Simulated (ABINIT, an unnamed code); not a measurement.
# InP (F-43m): G0W0 with ABINIT, start to end, part 3 of 3

How does a plane-wave GW calculation on InP (F-43m) run from the first input to the gap?

ABINIT 10.8.3.22 (patched build); PBE and many-body steps on it, plane waves. Known limits of the many-body steps: not at the basis limit; exchange with frozen shells missing; mesh may overstate the screening; no spin-orbit coupling; coarse k mesh.

So far. Step 3 (Bands along the symmetry lines): The gap is 0.709 eV, as in the run before at this level. Step 4 (Empty states on the mesh, 4×4×4 mesh, 98 bands): On this mesh the gap is 0.709 eV.

The database entry behind the starting cell differs from later determinations by our own check (0.1 to 0.3 % short, probably kX units), so it need not match the best structure at ambient conditions.

### 5. Screening, 4×4×4 mesh, 90 bands, screening to 176.9 eV

The RPA dielectric matrix is built and inverted for each q.

This step: RPA screening on PBE, plane waves, norm-conserving pseudopotentials.

File run.abi:

```
acell 3*1.0 Angstrom
rprim 
  0.000000000000 2.930500000000 2.930500000000
  2.930500000000 -0.000000000000 2.930500000000
  2.930500000000 2.930500000000 0.000000000000
ntypat 2
znucl 49 15
natom 2
typat 1 2
xred 
  0.000000000000 0.000000000000 0.000000000000
  0.250000000000 0.250000000000 0.250000000000
pp_dirpath "pseudos"
pseudos "In.upf, P.upf"
ecut 31
ngkpt 4 4 4
nshiftk 1
shiftk 0 0 0
kptopt 1
chksymbreak 0
istwfk *1
occopt 1
irdwfk 1
optdriver 3
nband 90
ecuteps 6.5
inclvkb 2
awtr 1
symchi 1
indata_prefix "in"
outdata_prefix "out"
tmpdata_prefix "tmp"
```

On the command line:

```console
> abinit run.abi > log
```

Numbers of over 12 decimals in the logs are rounded to 6 here.

The program printed:

```text
.Version 10.8.3.22 of ABINIT. v10.8.2 released Aug 2026.

 Symmetries : space group F-4 3 m (#216); Bravais cF (face-center cubic)
[... echo of the input left out ...]
== DATASET  1 ==================================================================
-   mpi_nproc: 1, omp_nthreads: -1 (-1 if OMP is not activated)

--- !DatasetInfo
iteration_state: {dtset: 1, }
dimensions: {natom: 2, nkpt: 8, mband: 90, nsppol: 1, nspinor: 1, nspden: 1, mpw: 2826, }
cutoff_energies: {ecut:  31.0, pawecutdg:  -1.0, }
electrons: {nelect:   1.80000000E+01, charge:   0.00000000E+00, occopt:   1.00000000E+00, tsmear:   1.00000000E-02, }

 SCREENING: Calculation of the susceptibility and dielectric matrices

 Based on a program developped by R.W. Godby, V. Olevano, G. Onida, and L. Reining.
 Incorporated in ABINIT by V. Olevano, G.-M. Rignanese, and M. Torrent.
.Using double precision arithmetic ; gwpc =  8

[... cell and pseudopotentials left out ...]
--------------------------------------------------------------------------------

 ==== K-mesh for the wavefunctions ====
 Number of points in the irreducible wedge :     8
[... list of points left out ...]
 Together with 24 symmetry operations and time-reversal symmetry
 yields    64 points in the full Brillouin Zone.

 ==== Q-mesh for the screening function ====
 Number of points in the irreducible wedge :     8
[... list of points left out ...]
 Together with 24 symmetry operations and time-reversal symmetry
 yields    64 points in the full Brillouin Zone.

 setmesh: FFT mesh size selected  =    30x   30x   30
          total number of points  =        27000

 vcoul_init : cutoff-mode = AUXILIARY_FUNCTION
 q-points for optical limit:   1
     1)      0.000010    0.000020    0.000030

- screening: taking advantage of time-reversal symmetry
- Maximum band index for partially occupied states nbvw = 9
- Remaining bands to be divided among processors   nbcw = 81
- Number of bands treated by each node ~81

 Number of electrons calculated from density =   18.0000; Expected =   18.0000
 average of density, n =  0.052993
 r_s =    1.6516
 omega_plasma =   22.2058 [eV]

 calculating chi0 at frequencies [eV] :
  1    0.000000E+00    0.000000E+00
  2    0.000000E+00    2.220578E+01

--------------------------------------------------------------------------------
  q-point number  1        q = ( 0.000000, 0.000000, 0.000000) [r.l.u.]
--------------------------------------------------------------------------------
[... chi0 elements left out ...]
 For q-point:  0.000010 0.000020 0.000030
  dielectric constant =  43.1315
  dielectric constant without local fields =  45.5714

  Average fulfillment of the sum rule on Im[epsilon] for q-point    1 :     78.54  [%]
[... wings left out ...]
  q-point number  2        q = ( 0.250000, 0.000000, 0.000000) [r.l.u.]
--------------------------------------------------------------------------------
[... chi0 elements left out ...]
  Average fulfillment of the sum rule on Im[epsilon] for q-point    2 :    102.83  [%]

 [... 6 further q-points ...]
```

This step gave:

| Item | Value |
| --- | --- |
| ε∞ with local fields, on this mesh, along the program's q direction | 43.13 |
| the same without local fields | 45.57 |
| plasma frequency | 22.21 eV |
| plane waves in the screening matrix | 283 |

Local fields lower ε∞ by 5 %. On a Γ-centred mesh this coarse the value itself is usually too large, while a short band sum pulls it down.

### 6. Self-energy, 4×4×4 mesh, 90 bands, screening to 176.9 eV

The self-energy is evaluated for the states that the input lists, and the levels follow from it, in one-shot runs by the linearised quasiparticle equation.

This step: G0W0 on PBE, plane waves, norm-conserving pseudopotentials.

Changes to run.abi since step 5:

```diff
@@ -23,8 +23,15 @@
 irdwfk 1
-optdriver 3
+optdriver 4
 nband 90
+gwcalctyp 0
+ecutsigx 31
+symsigma 1
+nkptgw 1
+kptgw 
+  0.0000000000 0.0000000000 0.0000000000
+bdgw 
+  7 13
 ecuteps 6.5
-inclvkb 2
-awtr 1
-symchi 1
+irdscr 1
+ppmodel 1
 indata_prefix "in"
```

On the command line:

```console
> abinit run.abi > log
```

The program printed:

```text
.Version 10.8.3.22 of ABINIT. v10.8.2 released Aug 2026.

 Symmetries : space group F-4 3 m (#216); Bravais cF (face-center cubic)
[... echo of the input left out ...]
== DATASET  1 ==================================================================
-   mpi_nproc: 1, omp_nthreads: -1 (-1 if OMP is not activated)

--- !DatasetInfo
iteration_state: {dtset: 1, }
dimensions: {natom: 2, nkpt: 8, mband: 90, nsppol: 1, nspinor: 1, nspden: 1, mpw: 2826, }
cutoff_energies: {ecut:  31.0, pawecutdg:  -1.0, }
electrons: {nelect:   1.80000000E+01, charge:   0.00000000E+00, occopt:   1.00000000E+00, tsmear:   1.00000000E-02, }

 SIGMA: Calculation of the GW corrections

 Based on a program developped by R.W. Godby, V. Olevano, G. Onida, and L. Reining.
 Incorporated in ABINIT by V. Olevano, G.-M. Rignanese, and M. Torrent.
.Using double precision arithmetic ; gwpc =  8

[... cell and pseudopotentials left out ...]
--------------------------------------------------------------------------------

 ==== K-mesh for the wavefunctions ====
 Number of points in the irreducible wedge :     8
[... list of points left out ...]
 Together with 24 symmetry operations and time-reversal symmetry
 yields    64 points in the full Brillouin Zone.

 ==== Q-mesh for screening function ====
 Number of points in the irreducible wedge :     8
[... list of points left out ...]
 Together with 24 symmetry operations and time-reversal symmetry
 yields    64 points in the full Brillouin Zone.

 vcoul_init : cutoff-mode = AUXILIARY_FUNCTION
 q-points for optical limit:   1
     1)      0.000010    0.000020    0.000030
 setmesh: FFT mesh size selected  =    40x   40x   40
          total number of points  =        64000

 Number of electrons calculated from density =   18.0000; Expected =   18.0000
 average of density, n =  0.052993
 r_s =    1.6516
 omega_plasma =   22.2058 [eV]

 === KS Band Gaps ===
  >>>> For spin  1
   Minimum direct gap =   0.7094 [eV], located at k-point      :   0.0000  0.0000  0.0000
   Fundamental gap    =   0.7094 [eV], Top of valence bands at :   0.0000  0.0000  0.0000
                                       Bottom of conduction at :   0.0000  0.0000  0.0000
 SIGMA fundamental parameters:
 PLASMON POLE MODEL  1
 number of plane-waves for SigmaX                 2741
 number of plane-waves for SigmaC and W            283
 number of plane-waves for wavefunctions          2741
 number of bands                                    90
 number of independent spin polarizations            1
 number of spinorial components                      1
 number of k-points in IBZ                           8
 number of q-points in IBZ                           8
 number of symmetry operations                      24
 number of k-points in BZ                           64
 number of q-points in BZ                           64
 number of frequencies for dSigma/dE                 9
 frequency step for dSigma/dE [eV]                0.25
 number of omega for Sigma on real axis              0
 max omega for Sigma on real axis  [eV]           0.00
 zcut for avoiding poles [eV]                     0.10

 EPSILON^-1 parameters (SCR file):
 dimension of the eps^-1 matrix on file            283
 dimension of the eps^-1 matrix used               283
 number of plane-waves for wavefunctions          2741
 number of bands                                    90
 number of q-points in IBZ                           8
 number of frequencies                               2
 number of real frequencies                          1
 number of imag frequencies                          1

 matrix elements of self-energy operator (all in [eV])

 Perturbative Calculation

--- !SelfEnergy_ee
iteration_state: {dtset: 1, }
kpoint     : [   0.000,    0.000,    0.000, ]
spin       : 1
KS_gap     :    0.709
QP_gap     :    1.002
Delta_QP_KS:    0.293
data: !SigmaeeData |
     Band     E0 <VxcDFT>   SigX SigC(E0)      Z dSigC/dE  Sig(E)    E-E0       E
        7   4.474 -12.528 -14.199   1.305   0.772  -0.295 -12.811  -0.283   4.191
        8   4.474 -12.528 -14.199   1.305   0.772  -0.295 -12.811  -0.283   4.191
        9   4.474 -12.528 -14.199   1.305   0.772  -0.295 -12.811  -0.283   4.191
       10   5.183 -11.291  -7.493  -3.784   0.786  -0.273 -11.281   0.010   5.193
       11   8.562 -10.216  -6.368  -3.927   0.789  -0.267 -10.278  -0.062   8.499
       12   8.562 -10.216  -6.368  -3.927   0.789  -0.267 -10.278  -0.062   8.499
       13   8.562 -10.216  -6.368  -3.927   0.789  -0.267 -10.278  -0.062   8.499

== END DATASET(S) ==============================================================
================================================================================

 -outvars: echo values of variables after computation  --------
           etotal      0.0000000000E+00
            nband          90
             nkpt           8
          spgroup         216
 [... the other variables as echoed above ...]

 Calculation completed.
```

This step gave:

```
G0W0 gap on the points computed              : 1.002 eV
starting gap on the mesh                     : 0.7094 eV
k of the valence top                         : 0, 0, 0
k of the conduction bottom                   : 0, 0, 0
Z at the valence top                         : 0.772
Z at the conduction bottom                   : 0.786
least direct G0W0 gap on the computed points : 1.002 eV
```

The gap on the mesh goes from 0.71 eV to 1.00 eV, a correction of +0.29 eV.

Limits: finite bands, cutoff and mesh; exchange with frozen shells missing; no spin-orbit coupling; coarse k mesh. v1 is the top filled band, c1 the lowest empty one. The levels before and after the correction (eV, zero at the valence-band top of each column):

|  | conduction bottom | valence top |
| --- | --- | --- |
| Kohn-Sham | 0.71 | 0.00 |
| G0W0 | 1.00 | 0.00 |

|  | level | energy (eV) |
| --- | --- | --- |
| Kohn-Sham | Γ v3-v1 | 0.000 |
| Kohn-Sham | Γ c1 | 0.709 |
| Kohn-Sham | Γ c2-c4 | 4.088 |
| G0W0 | Γ v3-v1 | 0.000 |
| G0W0 | Γ c1 | 1.002 |
| G0W0 | Γ c2-c4 | 4.308 |

### 8. Outcome

```json
{
 "PBE gap": "0.71 eV, direct",
 "G0W0 gap on the mesh": "1.00 eV",
 "GW settings": "4×4×4 mesh, 90 bands, screening to 176.9 eV, Godby-Needs plasmon pole",
 "known limits": "not at the basis limit; exchange with frozen shells missing; mesh may overstate the screening; no spin-orbit coupling; coarse k mesh"
}
```

What this shows: G0W0 moves the gap on the mesh from 0.71 eV to 1.00 eV (+0.29 eV), with Z of 0.77 and 0.79 at the edges. Local fields lower the RPA ε∞ on this mesh from 45.57 to 43.13; a Γ-centred mesh this coarse tends to raise both, most where the direct gap is narrow, while a short band sum lowers them. Only 1 of the mesh's irreducible points was corrected, so a valley elsewhere could overtake. Bands and cutoff are finite, so the gap is not at the basis limit. The miss can reach some tenths of an eV and take either sign; the mesh is an error of its own. In the G0W0 run levels were corrected at 1 k point alone, so a gap called «on the mesh» is the least over those, and an edge elsewhere would be missed. The 4×4×4 mesh is coarse for this cell, which bears on the long-range parts of exchange and screening. The norm-conserving file of at least one element keeps a d shell over frozen s and p shells of the same row. Exchange with those shells is missing from the self-energy, an error of 0.3 to 0.9 eV in cases checked, whose sign depends on which edge lies on those atoms. The RPA ε∞ on this mesh reaches over 25; with a narrow direct gap a coarse mesh can overstate it, and the correction is then too small. The many-body steps are scalar-relativistic: spin-orbit coupling is not in them.

[Paths, hosts, dates, memory and timing lines, banners, echoed tables and standing remarks are left out of the program output.]

[Logs are printed without paths, hosts, clocks, repeated set-up lines and the standing remarks that a program may print on its own settings, such as how far it seeks lower states.]

[Runs of the session that timed out or met a known fault of the program may be left out.]

[Hosts, paths, dates, database ids (printed as entryN), source tags and the programs' standing remarks are cut or masked in the printed files.]

[G0W0 gaps are taken among the corrected bands and points alone; a level outside them can change the order at an edge.]

[Where the unnamed code stands beside ABINIT at settings called matched, ABINIT's density can come from a denser mesh and the files from another edition; pairs whose starting gaps differed by over 0.03 eV were left out, so agreement reads better than it is.]
